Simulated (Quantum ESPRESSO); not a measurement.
# The (110) face of bcc K (4-atom slab): surface electronic structure, part 2 of 2

Wanted: the bands by layer, the work function or ionisation potential, and valence spectra of the (110) face of bcc K (4-atom slab).

Quantum ESPRESSO 7.5; DFT, PBE, plane waves, ultrasoft GBRV pseudopotentials, scalar-relativistic.

So far, work function, upper face (eV): step 7 (planar potential and vacuum level) 2.40.

The database entry behind the starting cell lists a temperature near 5 K, so it need not match the best structure at ambient conditions.

## 9. Bands by layer

The bands are solved at chosen points on the fixed potential, and their plane-wave coefficients give each state's share by layer.

bands.in reads:

```
&control
  calculation = 'bands'
  prefix = 'pes'
  outdir = './tmp'
  pseudo_dir = './pp'
  verbosity = 'high'
/
&system
  ibrav = 0
  nat = 4
  ntyp = 1
  ecutwfc = 40.0
  ecutrho = 200.0
  occupations = 'smearing'
  nbnd = 34
  smearing = 'fd'
  degauss = 0.00367
/
&electrons
  conv_thr = 2.4e-08
  mixing_beta = 0.3
  electron_maxstep = 120
  mixing_mode = 'local-TF'
  diago_full_acc = .true.
/
ATOMIC_SPECIES
K 39.0983 k_pbe_v1.4.uspp.F.UPF
CELL_PARAMETERS angstrom
 4.524982670 0.000000000 0.000000000
 -6.033308710 4.266194380 0.000000000
 0.000000000 0.000000000 24.083898970
ATOMIC_POSITIONS crystal
K 0.999999700 1.000000000 0.730110120
K 0.999999800 0.500000000 0.576703360
K 0.999999700 1.000000000 0.423296620
K 0.999999800 0.500000000 0.269889860
K_POINTS crystal
40
 0.50000000 0.00000000 0.00000000 1
 0.45833333 0.00000000 0.00000000 1
 0.41666667 0.00000000 0.00000000 1
 0.37500000 0.00000000 0.00000000 1
 0.33333333 0.00000000 0.00000000 1
 0.29166667 0.00000000 0.00000000 1
 ! [... 32 more points ...]
 0.05000000 0.05000000 0.00000000 1
 0.02500000 0.02500000 0.00000000 1
```

On the command line:

```bash
> OMP_NUM_THREADS=1 mpirun -n 4 pw.x -nk 4 -in bands.in > bands.out
```

Wall time 2 min (4 MPI ranks of Intel Xeon 6975P-C (Granite Rapids), shared host).

A(k,E), total over k along the path and E. Zero: Fermi level.

Ten even steps from '0' (0.0 eV⁻¹) to '9' (7.3 eV⁻¹), each cell a mean:
```
753476767666778667843767667667
257545221545235652366453213453
567764212343543457555542112534
655732222244545423655522222345
799322111235445222355221111244
433221222113452111253111221125
000321101212542222322212012124
000121121122013323101221111221
000022222231000220000222222220
000003212210000000000022122200
000000232100000000000002322000
000000000000000000000000000000
000000000000000000000000000000
000000000000000000000000000000
000000000000000000000000000000
000000000000000000000000000000
000000000000000000000000000000
000000000000000000000000000000
000000000000000000000000000000
000000000000000000000000000000
000000000000000000000000000000
000000000000000000000000000000
```
Columns: k along the path (Å⁻¹) from 0 to 4.53 (not evenly spaced); rows upwards: E (eV) from -7.7 to 3.28.

A(k,E), top over k along the path and E. Zero: Fermi level.

Ten even steps from '_' (0.00 eV⁻¹) to '@' (1.96 eV⁻¹), each cell a mean:
```
##**--++**++**++****++**%%####++++**@@++--**++##++++##++++##
::++@@++====......====++..--++++**----**##++==::....::==++::
##%%####**--......::==--++==--====**++**++++--........====++
++++++**--::::::::::--++**++++==::--**++++==::::::::::::++++
##%%%%--::::..::..::--++++==++::::::--++++::::........::==++
::..::::::..::::::..::--++++::......::==--......::::....::++
______::::....__..::..------::::::::--..::::::::__..::..::--
______..::::........::::__..::------..__..::::........::::__
________::::::::::::::________....________::::::::::::::..__
__________::::::::::________________________..--::::--..____
____________..::..____________________________..::::..______
____________________________________________________________
____________________________________________________________
____________________________________________________________
____________________________________________________________
____________________________________________________________
____________________________________________________________
____________________________________________________________
____________________________________________________________
____________________________________________________________
____________________________________________________________
____________________________________________________________
```
Columns: k along the path (Å⁻¹) from 0 to 4.53 (not evenly spaced); rows upwards: E (eV) from -7.7 to 3.28.

A(k,E), middle over k along the path and E. Zero: Fermi level.

Ten even steps from '_' (0.00 eV⁻¹) to '@' (1.92 eV⁻¹), each cell a mean:
```
++::..::++++++==++======++++++++++**++----++++++==++++====++
..==------==......==----::--==**--..==--------::....::----::
..--++**++::______::==::::::::--++**++====++--..____..==--::
****++**--..........----::------::::========::........::----
++##@@--....__..__..::--++----......--====::..__..____..--==
**==::::..__......__..==::++--____..--==--..__......____::--
______::::..______....::**--..::::::::--::::....____....::==
______....::__..__..::::__::--....::::__::..::__....__::....
________::..::::::..::..______::::..______::..::::::::..::__
__________::______::..______________________::..____..::____
____________------..__________________________::----::______
____________________________________________________________
____________________________________________________________
____________________________________________________________
____________________________________________________________
____________________________________________________________
____________________________________________________________
____________________________________________________________
____________________________________________________________
____________________________________________________________
____________________________________________________________
____________________________________________________________
```
Columns: k along the path (Å⁻¹) from 0 to 4.53 (not evenly spaced); rows upwards: E (eV) from -7.7 to 3.28.

Peaks of A(k,E) at the labelled points: for each region the eleven nearest the zero at most, each over 6 % of that point's highest, and the highest may be left out; weight and spread sum the levels within three half widths or 0.3 eV, so near peaks share levels. Peaks of the spectral function, the first 40 of 111 rows:

| point | weight on | E (eV) | A (1/eV) | weight near the peak | rms spread of levels (eV) |
| --- | --- | --- | --- | --- | --- |
| (½,0) | total | 0.58 | 5.077 | 2 | 0.094 |
| (½,0) | total | 0.78 | 6.076 | 4 | 0.155 |
| (½,0) | total | 0.96 | 9.058 | 3 | 0.088 |
| (½,0) | total | 1.34 | 6.565 | 2 | 0.05 |
| (½,0) | total | 1.4 | 6.613 | 3 | 0.139 |
| (½,0) | total | 1.66 | 5.145 | 2 | 0.116 |
| (½,0) | total | 2.04 | 6.934 | 2 | 0.038 |
| (½,0) | total | 3.22 | 11 | 6 | 0.15 |
| (½,0) | top | 0.6 | 0.797 | 0.275 | 0.094 |
| (½,0) | top | 0.96 | 2.637 | 0.749 | 0.071 |
| (½,0) | top | 1.42 | 1.896 | 0.704 | 0.12 |
| (½,0) | top | 1.64 | 1.008 | 0.498 | 0.108 |
| (½,0) | top | 2.04 | 2.775 | 0.826 | 0.038 |
| (½,0) | top | 3.2 | 2.895 | 1.469 | 0.146 |
| (½,0) | middle | 0.58 | 1.833 | 0.79 | 0.094 |
| (½,0) | middle | 0.76 | 1.983 | 0.9 | 0.126 |
| (½,0) | middle | 1.34 | 2.372 | 0.697 | 0.047 |
| (½,0) | middle | 1.66 | 1.556 | 0.56 | 0.114 |
| (½,0) | middle | 2.06 | 0.411 | 0.084 | 0.036 |
| (½,0) | middle | 3.22 | 2.278 | 1.412 | 0.152 |
| Γ | total | -2.06 | 4.161 | 1 | 0 |
| Γ | total | -1.7 | 4.23 | 1 | 0 |
| Γ | total | -1.08 | 4.094 | 1 | 0 |
| Γ | total | -0.28 | 4.097 | 1 | 0 |
| Γ | total | 0.62 | 4.063 | 1 | 0 |
| Γ | total | 1.3 | 4.181 | 1 | 0 |
| Γ | total | 1.82 | 4.163 | 1 | 0 |
| Γ | total | 2.84 | 5.923 | 2 | 0.052 |
| Γ | total | 2.9 | 5.998 | 2 | 0.052 |
| Γ | total | 3.24 | 5.14 | 2 | 0.09 |
| Γ | top | -2.06 | 0.648 | 0.146 | 0 |
| Γ | top | -1.7 | 1.38 | 0.335 | 0 |
| Γ | top | -1.08 | 1.312 | 0.322 | 0 |
| Γ | top | -0.28 | 1.024 | 0.249 | 0 |
| Γ | top | 0.62 | 1.229 | 0.304 | 0 |
| Γ | top | 1.3 | 1.354 | 0.329 | 0 |
| Γ | top | 1.82 | 0.743 | 0.173 | 0 |
| Γ | top | 2.9 | 1.295 | 0.412 | 0.052 |
| Γ | top | 3.24 | 1.091 | 0.563 | 0.084 |
| Γ | middle | -2.06 | 1.519 | 0.381 | 0 |

States with weight above 0.08 nearest the zero at (½,0) of the zone, within the window kept, -2.1 to 3.3 eV (levels that the program groups as degenerate share a row):

```csv
E (eV),"weight, total","weight, top","weight, middle"
0.58,1.00,0.14,0.38
0.77,1.00,0.13,0.41
0.95,1.00,0.34,0.06
0.96,1.00,0.28,0.05
1.32,1.00,0.21,0.47
1.42,1.00,0.34,0.23
1.65,1.00,0.16,0.33
2.00,1.00,0.42,0.03
2.08,1.00,0.40,0.06
3.06,1.00,0.33,0.14
```

States with weight above 0.08 nearest the zero at Γ of the zone, within the window kept, -2.1 to 3.3 eV (levels that the program groups as degenerate share a row):

| E (eV) | weight, total | weight, top | weight, middle |
| --- | --- | --- | --- |
| -2.07 | 1.00 | 0.15 | 0.38 |
| -1.70 | 1.00 | 0.34 | 0.05 |
| -1.07 | 1.00 | 0.32 | 0.31 |
| -0.28 | 1.00 | 0.25 | 0.17 |
| 0.63 | 1.00 | 0.30 | 0.15 |
| 1.30 | 1.00 | 0.33 | 0.15 |
| 1.82 | 1.00 | 0.17 | 0.10 |
| 2.82 | 1.00 | 0.18 | 0.08 |
| 2.92 | 1.00 | 0.23 | 0.21 |
| 3.24 | 1.00 | 0.18 | 0.32 |

States with weight above 0.08 nearest the zero at (0,½) of the zone, within the window kept, -2.1 to 3.3 eV (levels that the program groups as degenerate share a row):

```csv
E (eV),"weight, total","weight, top","weight, middle"
0.07,2.00,0.28,0.80
0.38,2.00,0.62,0.10
0.94,2.00,0.61,0.68
1.61,2.00,0.65,0.23
2.09,2.00,0.59,0.30
2.89,2.00,0.37,0.68
3.18,2.00,0.71,0.15
```

States with weight above 0.08 nearest the zero at (½,½) of the zone, within the window kept, -2.1 to 3.3 eV (levels that the program groups as degenerate share a row):

| E (eV) | weight, total | weight, top | weight, middle |
| --- | --- | --- | --- |
| 0.07 | 2.00 | 0.28 | 0.80 |
| 0.38 | 2.00 | 0.62 | 0.10 |
| 0.94 | 2.00 | 0.61 | 0.68 |
| 1.61 | 2.00 | 0.65 | 0.23 |
| 2.09 | 2.00 | 0.59 | 0.30 |
| 2.89 | 2.00 | 0.37 | 0.68 |
| 3.18 | 2.00 | 0.71 | 0.15 |

## 10. Summary of results

```json
{"work function": "2.40 eV"}
```

What this shows: The Fermi level of the (110) face of bcc K (4-atom slab) lies 2.40 eV below the vacuum. At 21.2 eV the valence spectrum has its highest listed peaks within 10.8 eV at 0.3 eV (K 4s) and 0.6 eV (K 4s). At 1486.7 eV the valence spectrum has its highest listed peaks within 13 eV at 0.3 eV (K 4s) and 0.6 eV (K 4s), and the deeper K 3p line at 15.7 eV is higher still (without the spin–orbit splitting that a measurement shows). The shell named is the one with most of the intensity, cross sections included, not always the one with most states there. Small or evenly spaced maxima in the DOS and spectra can be ripples of the k-mesh or the slab's few quantum-well levels. The slab's own atoms span 11.1 Å, so bulk bands appear as a few quantum-well levels, and states of the two faces can mix.

[Logs are printed without paths, hosts, clocks, repeated set-up lines and the standing remarks that a program may print on its own settings, such as how far it seeks lower states.]

[Hosts, paths, dates, database ids (printed as entryN), source tags and the programs' standing remarks are cut or masked in the printed files.]

[Maps of the electrostatic potential energy from the unnamed code leave out the sawtooth potential of an applied field or a dipole correction, so their vacuum need not be flat; work functions include it.]
